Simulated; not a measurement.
## Ab initio melt-quench of Bi7.4O65.4Te27.2 (162 atoms)

Wanted: the structure of Bi7.4O65.4Te27.2 (162 atoms) in the melt and after a fast quench.

Calculated with an electronic-structure code; Kohn-Sham DFT, PBE+D3(BJ), PAW (set soft_2, large core), plane waves.

Measured values to set the calculation against. The density of a melt-quenched bismuth tellurite glass with 12 mol% Bi2O3 was measured by immersion in water (“Optical Properties of Bismuth Tellurite Based Glass”, 2012, PMC3344235): density 6.03 g/cm³; optical gap 2.7 eV (by UV-Vis absorption, indirect gap).

Most raw output is cut from this account.

## 1. The starting structure

The cell holds 162 atoms: 12 Bi, 106 O and 44 Te. Cell: a = 13.931 Å, b = 13.931 Å, c = 13.931 Å, α = 90.0°, β = 90.0°, γ = 90.0°. 162 atoms (12 Bi, 106 O, 44 Te) packed at random in a cube at 6.03 g/cm³ and pushed apart as soft spheres, cations and anions kept from their own kind; a start for melting by ab initio MD, not an equilibrated structure. The starting density is a measured one.

Limits known from the start: Sampling is at Γ alone, for a cell whose shortest periodic width is 14 Å. Spin–orbit coupling is left out, which matters for the levels of the heavy elements.

## 2. Single point at the start

The forces at the start show how far the geometry lies from a minimum of this functional.

input.yaml reads:

```yaml
crystal:
  lattice:
    - [13.9311, 0.0, 0.0]
    - [0.0, 13.9311, 0.0]
    - [0.0, 0.0, 13.9311]
  atoms:
    - { symbol: Bi, position: [0.49754, 0.14896, 0.66287] }
    - { symbol: Bi, position: [0.41798, 0.75453, 0.45129] }
    - { symbol: Bi, position: [0.10316, 0.93723, 0.03538] }
    - { symbol: Bi, position: [0.99671, 0.91028, 0.38475] }
    - { symbol: Bi, position: [0.94578, 0.36197, 0.8801] }
    - { symbol: Bi, position: [0.71856, 0.63084, 0.06998] }
    - { symbol: Bi, position: [0.68598, 0.10123, 0.72936] }
    - { symbol: Bi, position: [0.30214, 0.96333, 0.0794] }
    - { symbol: Bi, position: [0.14131, 0.99254, 0.56952] }
    - { symbol: Bi, position: [0.51439, 0.63783, 0.04817] }
    - { symbol: Bi, position: [0.5975, 0.6102, 0.33522] }
    - { symbol: Bi, position: [0.00658, 0.51269, 0.31621] }
    - { symbol: O, position: [0.14121, 0.66442, 0.9733] }
    - { symbol: O, position: [0.5648, 0.65125, 0.75045] }
    - { symbol: O, position: [0.2092, 0.09035, 0.77776] }
    - { symbol: O, position: [0.56842, 0.39116, 0.05148] }
    - { symbol: O, position: [0.87203, 0.45155, 0.06046] }
    - { symbol: O, position: [0.54758, 0.81617, 0.96006] }
    - { symbol: O, position: [0.16361, 0.31062, 0.2217] }
    - { symbol: O, position: [0.11732, 0.70291, 0.63477] }
    - { symbol: O, position: [0.27199, 0.68057, 0.4945] }
    - { symbol: O, position: [0.95563, 0.22997, 0.27357] }
    - { symbol: O, position: [0.30758, 0.91378, 0.66826] }
    - { symbol: O, position: [0.253, 0.80092, 0.14988] }
    - { symbol: O, position: [0.40353, 0.59428, 0.92447] }
    - { symbol: O, position: [0.1227, 0.95216, 0.19254] }
    - { symbol: O, position: [0.35136, 0.23102, 0.63488] }
    - { symbol: O, position: [0.22733, 0.6036, 0.73449] }
    - { symbol: O, position: [0.87873, 0.53435, 0.23974] }
    - { symbol: O, position: [0.13852, 0.94723, 0.41919] }
    - { symbol: O, position: [0.9179, 0.1321, 0.81996] }
    - { symbol: O, position: [0.44117, 0.15069, 0.17417] }
    [... 124 atom lines left out ...]
    - { symbol: Te, position: [0.58839, 0.53324, 0.82863] }
    - { symbol: Te, position: [0.38642, 0.3339, 0.11471] }
    - { symbol: Te, position: [0.64802, 0.86705, 0.62565] }
    - { symbol: Te, position: [0.73199, 0.43163, 0.01407] }
    - { symbol: Te, position: [0.70979, 0.99192, 0.36673] }
    - { symbol: Te, position: [0.82698, 0.24679, 0.1898] }
kpoints:
  mp_grid: { grid: [1, 1, 1] }
hamiltonian:
  xc: pbe
  pseudopotentials: { kind: paw, core: large }
  dispersion: d3bj
scf:
  occupations: { method: fermi_dirac, width: 0.155 }
output:
  forces: true
```

The run is started by

```bash
dft run input.yaml --threads 32 --pin off --max-ram 92160MiB --backend cuda --events-out ev --progress --plain --runs-dir out --max-vram 78GiB
```

It took 2 s on 1 × NVIDIA GB200 with 32 threads of Arm Neoverse V2, shared host; peak memory 1.5 GiB.

That memory is the host's; the program planned up to 7 GiB on the GPU. Forces of this run were stored rounded, and per-atom blocks of the log weren't kept.

The program notes that potentials were chosen by core size.

Read from the output:

* free energy: -426195.8796 eV
* free energy per atom: -2630.8388 eV/atom
* SCF cycles: 16
* r.m.s. force component: 1.576 eV/Å
* longest force: 6.309 eV/Å
* Fermi energy: 5.842 eV

The r.m.s. force component of 1.6 eV/Å sets the starting point.

Length of the force by element:

```csv
element,coordination,atoms,mean length of the force (eV/Å),spread,least,most
Bi,all,12,4.00,1.42,1.55,6.31
O,all,106,1.66,0.700,0.335,3.41
Te,all,44,3.63,1.23,1.24,6.15
```

## 3. Melting at 1800 K

The random start is held at a high temperature, to make it forget its packing.

Changes to input.yaml since step 2:

```diff
@@ -17 +17,8 @@
   forces: true
+md:
+  timestep: 2
+  n_steps: 300
+  ensemble: nvt_langevin
+  temperature: 1800
+  initial_velocities: maxwell_boltzmann
+  seed: 9409
```

Wall time 4.7 min (1 × NVIDIA GB200 with 32 threads); peak memory 1.8 GiB.

That memory is the host's.

The program notes that it switched symmetry off.

Rows from the run:

```csv
time (fs),T (K),potential (meV/atom)
0.0,1789,0.0
40.0,3804,-372.8
80.0,3599,-534.2
120.0,2998,-639.2
160.0,2836,-734.8
200.0,2332,-787.2
240.0,2421,-847.3
280.0,1988,-844.5
320.0,2181,-893.7
360.0,2159,-919.5
400.0,2114,-960.2
440.0,1946,-966.8
480.0,1812,-966.8
520.0,1808,-955.7
560.0,1893,-950.4
600.0,1964,-967.7
```

Mean square displacement from the first frame to the last: Bi 1.3 Å², O 4.8 Å², Te 2.1 Å².

Mean square displacement against time lag:

```csv
time lag (fs),Bi (Å²),O (Å²),Te (Å²)
2,1.2e-4,0.00148,1.9e-4
14,0.00591,0.0655,0.00890
26,0.0194,0.186,0.0287
38,0.0394,0.316,0.0566
50,0.0644,0.437,0.0906
64,0.0985,0.568,0.135
76,0.131,0.677,0.176
88,0.165,0.782,0.219
100,0.200,0.882,0.261
112,0.235,0.981,0.303
126,0.276,1.10,0.351
138,0.310,1.19,0.391
150,0.343,1.29,0.429
162,0.376,1.38,0.466
174,0.406,1.48,0.502
188,0.439,1.59,0.542
200,0.465,1.68,0.577
212,0.488,1.77,0.610
224,0.510,1.86,0.643
236,0.531,1.95,0.676
250,0.553,2.06,0.713
262,0.571,2.15,0.745
274,0.588,2.24,0.776
286,0.603,2.33,0.806
300,0.621,2.43,0.841
```

Over the second half of 600 fs the temperature averages 2008 K, falling from about 2194 to 1931 K (means over the first and last quarter of that half). From first frame to last O has the largest mean square displacement, 4.8 Å² at the end; the farthest move is 4.37 Å. By the end of the lags followed (0.30 ps), the least mobile element has a mean square displacement of 0.62 Å², too little over such short lags to show that the memory of the start is lost. The run spans 0.60 ps, too short for its means to be equilibrium values.

## 4. Liquid at 1350 K

The hot cell is sampled with a Nosé–Hoover thermostat, which disturbs diffusion little, and with stress on.

input.yaml reads:

```yaml
crystal:
  lattice:
    - [13.9311, 0.0, 0.0]
    - [0.0, 13.9311, 0.0]
    - [0.0, 0.0, 13.9311]
  atoms:
    - { symbol: Bi, position: [0.45534, 0.12776, 0.67223] }
    - { symbol: Bi, position: [0.36484, 0.67357, 0.43888] }
    - { symbol: Bi, position: [0.10067, 0.92502, 0.07421] }
    - { symbol: Bi, position: [0.97914, 0.8856, 0.33784] }
    - { symbol: Bi, position: [0.95724, 0.30107, 0.81873] }
    - { symbol: Bi, position: [0.77754, 0.6519, 0.92047] }
    - { symbol: Bi, position: [0.71207, 0.09261, 0.75764] }
    - { symbol: Bi, position: [0.34149, 0.98414, 0.04762] }
    - { symbol: Bi, position: [0.17758, 0.06334, 0.57292] }
    - { symbol: Bi, position: [0.46368, 0.5926, 0.05066] }
    - { symbol: Bi, position: [0.61646, 0.57736, 0.39148] }
    - { symbol: Bi, position: [0.95616, 0.59577, 0.28682] }
    - { symbol: O, position: [0.23762, 0.89998, 0.95651] }
    - { symbol: O, position: [0.4212, 0.70395, 0.77622] }
    - { symbol: O, position: [0.16089, 0.12901, 0.70916] }
    - { symbol: O, position: [0.59333, 0.44234, 0.98682] }
    - { symbol: O, position: [0.81103, 0.48689, 0.94123] }
    - { symbol: O, position: [0.56315, 0.83065, 0.95595] }
    - { symbol: O, position: [0.45028, 0.36562, 0.33948] }
    - { symbol: O, position: [0.16873, 0.69012, 0.55352] }
    - { symbol: O, position: [0.27948, 0.53566, 0.50851] }
    - { symbol: O, position: [0.99552, 0.41463, 0.40109] }
    - { symbol: O, position: [0.16864, 0.96748, 0.7237] }
    - { symbol: O, position: [0.16957, 0.75622, 0.10667] }
    - { symbol: O, position: [0.38497, 0.48644, 0.12936] }
    - { symbol: O, position: [0.17802, 0.10221, 0.00945] }
    - { symbol: O, position: [0.40288, 0.26902, 0.72319] }
    - { symbol: O, position: [0.1655, 0.6757, 0.75776] }
    - { symbol: O, position: [0.86646, 0.48085, 0.16014] }
    - { symbol: O, position: [0.16354, 0.92007, 0.39809] }
    - { symbol: O, position: [0.02074, 0.01047, 0.83039] }
    - { symbol: O, position: [0.35981, 0.13652, 0.0955] }
    [... 124 atom lines left out ...]
    - { symbol: Te, position: [0.51965, 0.59201, 0.81652] }
    - { symbol: Te, position: [0.36788, 0.25527, 0.16012] }
    - { symbol: Te, position: [0.81942, 0.9218, 0.60232] }
    - { symbol: Te, position: [0.69658, 0.40298, 0.92023] }
    - { symbol: Te, position: [0.73971, 0.97016, 0.33929] }
    - { symbol: Te, position: [0.80295, 0.29858, 0.19947] }
kpoints:
  mp_grid: { grid: [1, 1, 1] }
hamiltonian:
  xc: pbe
  pseudopotentials: { kind: paw, core: large }
  dispersion: d3bj
scf:
  occupations: { method: fermi_dirac, width: 0.116 }
output:
  forces: true
  stress: true
md:
  timestep: 2
  n_steps: 260
  ensemble: nvt_nose_hoover
  temperature: 1350
  initial_velocities: maxwell_boltzmann
  seed: 1712
```

The job ended after 3.7 min (1 × NVIDIA GB200 with 32 threads; peak memory 2 GiB; 15 min of CPU time).

That memory is the host's.

The program notes that the SCF threshold is loose for the stress.

The trajectory, sampled:

```csv
time (fs),T (K),potential (meV/atom),conserved (meV/atom)
0.0,1350,0.0,0.00
36.0,1673,-45.0,-0.19
72.0,1398,-21.9,0.01
108.0,1671,-72.4,-0.28
144.0,1610,-78.5,-0.25
174.0,1584,-84.7,-0.29
210.0,1528,-90.3,-0.37
246.0,1338,-77.9,-0.18
276.0,1512,-110.1,-0.29
312.0,1448,-115.2,-0.36
346.0,1413,-121.9,-0.43
378.0,1535,-147.3,-0.50
414.0,1322,-131.4,-0.40
450.0,1279,-133.5,-0.52
486.0,1311,-142.4,-0.49
520.0,1240,-136.7,-0.47
```

Mean square displacement from the first frame to the last: Bi 0.89 Å², O 2.1 Å², Te 1.1 Å².

The mean square displacement by time lag:

```csv
time lag (fs),Bi (Å²),O (Å²),Te (Å²)
2,6.2e-5,9.2e-4,1.2e-4
12,0.00220,0.0313,0.00416
22,0.00727,0.0911,0.0135
34,0.0168,0.173,0.0303
54,0.0397,0.299,0.0687
66,0.0566,0.371,0.0963
76,0.0722,0.426,0.121
88,0.0921,0.485,0.151
98,0.109,0.531,0.177
108,0.127,0.577,0.203
120,0.149,0.632,0.234
140,0.187,0.716,0.284
152,0.209,0.762,0.313
162,0.228,0.800,0.337
174,0.249,0.843,0.365
184,0.267,0.878,0.388
194,0.284,0.913,0.411
206,0.303,0.959,0.437
226,0.334,1.04,0.481
238,0.353,1.08,0.508
248,0.369,1.12,0.529
260,0.389,1.16,0.555
```

Over the second half of 520 fs the temperature averages 1393 K, falling from about 1485 to 1311 K (means over the first and last quarter of that half). The conserved energy stays within 0.57 meV/atom, peak to peak. From first frame to last O has the largest mean square displacement, 2.1 Å² at the end; the farthest move is 4.74 Å. By the end of the lags followed (0.26 ps), the least mobile element has a mean square displacement of 0.39 Å², too little over such short lags to show that the memory of the start is lost. The potential energy still drifts by -17 meV/atom between the last two quarters, so the cell isn't at equilibrium and its averages are those of a relaxing fluid. The run spans 0.52 ps, too short for its means to be equilibrium values.

## 5. Distances and neighbours late in the run

The g(r) is a mean over the second half; what follows it is taken at the last frame.

Density 6.03 g/cm³, 16.69 Å³ an atom.

Mean of 15 frames. g(r), total and by pair (bins of 0.2 Å):

```csv
r (Å),total,O-O,O-Te,O-Bi,Te-Te,Te-Bi,Bi-Bi
1.40,0.04,0.10,0.00,0.00,0.00,0.00,0.00
1.60,0.03,0.07,0.01,0.00,0.00,0.00,0.00
1.80,0.82,0.00,2.29,0.02,0.00,0.00,0.00
2.00,1.59,0.00,4.29,0.70,0.00,0.00,0.00
2.20,0.91,0.04,1.62,3.25,0.00,0.00,0.00
2.40,0.85,0.46,1.02,2.95,0.00,0.00,0.00
2.60,1.08,1.44,0.72,2.09,0.02,0.00,0.00
2.80,1.21,2.01,0.67,1.02,0.02,0.00,0.00
3.00,1.02,1.74,0.58,0.61,0.19,0.06,0.00
3.20,0.93,1.39,0.64,0.53,0.64,0.40,0.00
3.40,0.89,0.99,0.70,0.42,1.46,1.79,0.00
3.60,0.95,0.87,0.73,0.44,2.12,2.83,1.07
3.80,0.93,0.78,0.79,0.67,1.82,2.71,1.37
4.00,0.98,0.79,0.96,0.78,1.84,2.17,1.11
4.20,1.02,0.88,1.04,1.04,1.46,1.47,0.84
4.40,1.12,0.98,1.22,1.14,1.03,1.50,1.82
4.60,1.11,1.02,1.29,1.13,0.80,0.84,1.76
4.80,1.05,1.02,1.15,1.26,0.60,0.86,0.30
5.00,1.02,1.02,1.08,1.19,0.82,0.58,0.12
5.20,1.01,1.06,1.03,1.09,0.84,0.46,0.07
5.40,0.96,1.02,0.93,0.99,0.99,0.48,0.20
5.60,0.94,1.01,0.94,0.92,0.74,0.73,0.63
5.80,0.98,0.99,1.02,0.95,0.85,0.90,0.98
6.00,0.97,0.97,0.99,1.03,0.87,1.00,0.44
6.20,0.98,0.98,0.97,0.99,0.90,1.16,0.49
6.40,0.98,0.98,0.97,1.04,0.94,1.06,0.88
6.60,1.01,0.99,0.99,1.06,1.06,1.08,1.34
6.80,1.02,1.02,0.99,0.94,1.10,1.32,0.93
```

Bonds by pair of elements; cutoffs follow the first minimum of g(r), held within bounds set by covalent radii, and pairs that aren't listed don't count as bonded:

```csv
pair A-B,cutoff (Å),bonds,mean length (Å),spread (Å),shortest (Å),B about A,A about B
O-Te,2.49,168,2.06,0.187,1.73,1.58,3.82
O-Bi,2.85,67,2.43,0.212,1.99,0.632,5.58
```

The cutoff for O-Bi falls short of the minimum of g(r), so counts run low and odd coordinations can be artefacts.

How many atoms have how many bonded neighbours:

```csv
element,mean,1,2,3,4,5,6,9
Bi,5.58,0,0,0,2,4,5,1
O,2.22,11,62,32,1,0,0,0
Te,3.82,0,1,15,20,7,1,0
```

## 6. Quench from 1350 to 300 K

The set temperature is lowered linearly, to freeze the liquid.

input.yaml reads:

```yaml
crystal:
  lattice:
    - [13.9311, 0.0, 0.0]
    - [0.0, 13.9311, 0.0]
    - [0.0, 0.0, 13.9311]
  atoms:
    - { symbol: Bi, position: [0.43958, 0.11924, 0.67398] }
    - { symbol: Bi, position: [0.39193, 0.59843, 0.42185] }
    - { symbol: Bi, position: [0.08597, 0.94609, 0.0957] }
    - { symbol: Bi, position: [0.97379, 0.82736, 0.37107] }
    - { symbol: Bi, position: [0.02657, 0.36244, 0.79021] }
    - { symbol: Bi, position: [0.71922, 0.61661, 0.90433] }
    - { symbol: Bi, position: [0.74136, 0.16125, 0.76647] }
    - { symbol: Bi, position: [0.3335, 0.04998, 0.06633] }
    - { symbol: Bi, position: [0.16137, 0.04579, 0.51018] }
    - { symbol: Bi, position: [0.42357, 0.62355, 0.03261] }
    - { symbol: Bi, position: [0.635, 0.51727, 0.41338] }
    - { symbol: Bi, position: [0.89415, 0.57067, 0.32338] }
    - { symbol: O, position: [0.22305, 0.87068, 0.0585] }
    - { symbol: O, position: [0.49846, 0.65885, 0.80209] }
    - { symbol: O, position: [0.13781, 0.14931, 0.67864] }
    - { symbol: O, position: [0.72168, 0.42408, 0.06394] }
    - { symbol: O, position: [0.87813, 0.36832, 0.95825] }
    - { symbol: O, position: [0.5173, 0.88143, 0.86713] }
    - { symbol: O, position: [0.47934, 0.28898, 0.38453] }
    - { symbol: O, position: [0.13182, 0.70214, 0.45339] }
    - { symbol: O, position: [0.26786, 0.5697, 0.51023] }
    - { symbol: O, position: [0.98456, 0.35482, 0.44442] }
    - { symbol: O, position: [0.21636, 0.99009, 0.67612] }
    - { symbol: O, position: [0.10483, 0.74734, 0.08814] }
    - { symbol: O, position: [0.35354, 0.53197, 0.1382] }
    - { symbol: O, position: [0.13357, 0.1039, 0.01603] }
    - { symbol: O, position: [0.34537, 0.30911, 0.66346] }
    - { symbol: O, position: [0.28545, 0.69809, 0.75922] }
    - { symbol: O, position: [0.84183, 0.50861, 0.16891] }
    - { symbol: O, position: [0.19014, 0.85845, 0.33358] }
    - { symbol: O, position: [0.04064, 0.99443, 0.75347] }
    - { symbol: O, position: [0.51114, 0.2651, 0.02907] }
    [... 124 atom lines left out ...]
    - { symbol: Te, position: [0.49707, 0.51462, 0.8247] }
    - { symbol: Te, position: [0.38857, 0.31833, 0.08401] }
    - { symbol: Te, position: [0.90899, 0.93297, 0.64953] }
    - { symbol: Te, position: [0.76052, 0.32423, 0.99581] }
    - { symbol: Te, position: [0.7499, 0.96692, 0.42639] }
    - { symbol: Te, position: [0.88976, 0.28053, 0.21493] }
kpoints:
  mp_grid: { grid: [1, 1, 1] }
hamiltonian:
  xc: pbe
  pseudopotentials: { kind: paw, core: large }
  dispersion: d3bj
scf:
  occupations: { method: fermi_dirac, width: 0.116 }
output:
  forces: true
md:
  timestep: 2
  n_steps: 820
  ensemble: nvt_langevin
  temperature: 1350
  initial_velocities: maxwell_boltzmann
  seed: 4866
  temperature_schedule: [{ n_steps: 820, end_temperature: 300.0 }]
```

The job ended after 9.7 min (1 × NVIDIA GB200 with 32 threads; peak memory 1.9 GiB).

That memory is the host's.

The trajectory, sampled:

```csv
time (fs),T (K),potential (meV/atom)
0.0,1342,0.0
108.0,1405,-32.1
234.0,1313,-42.7
342.0,1156,-42.7
450.0,1067,-42.3
546.0,1066,-38.5
666.0,1082,-60.0
774.0,968,-47.9
882.0,863,-78.3
990.0,723,-91.4
1098.0,678,-117.2
1206.0,597,-134.2
1314.0,534,-137.2
1422.0,486,-156.9
1548.0,453,-164.4
1640.0,368,-175.6
```

Mean square displacement at the end: Bi 0.29 Å², O 1.4 Å², Te 0.52 Å².

Potential energy along the quench, in blocks of steps:

```csv
from (ps),to (ps),mean T (K),"potential energy (meV/atom, from the first step)"
0.00,0.11,1369,-15.7
0.13,0.23,1235,-23.7
0.25,0.36,1160,-33.7
0.38,0.49,1122,-46.5
0.50,0.59,1078,-43.8
0.61,0.72,1081,-56.5
0.74,0.85,1017,-61.8
0.86,0.97,880,-86.2
0.99,1.09,742,-110.1
1.10,1.21,653,-125.2
1.22,1.33,589,-140.0
1.35,1.44,508,-152.1
1.46,1.55,462,-160.7
1.57,1.64,393,-170.7
```

The set temperature runs from 1350 K to 300 K at 640 K/ps. The potential energy falls by 155 meV/atom from the first block (1369 K) to the last (393 K); harmonic vibrations alone would give 126 meV/atom, and the rest comes from structural change and anharmonicity.

[end of part 1 of 3]

[Logs are printed without paths, hosts, clocks, repeated set-up lines and the standing remarks that a program may print on its own settings, such as how far it seeks lower states.]

[Hosts, paths, dates, database ids (printed as entryN), source tags and the programs' standing remarks are cut or masked in the printed files.]
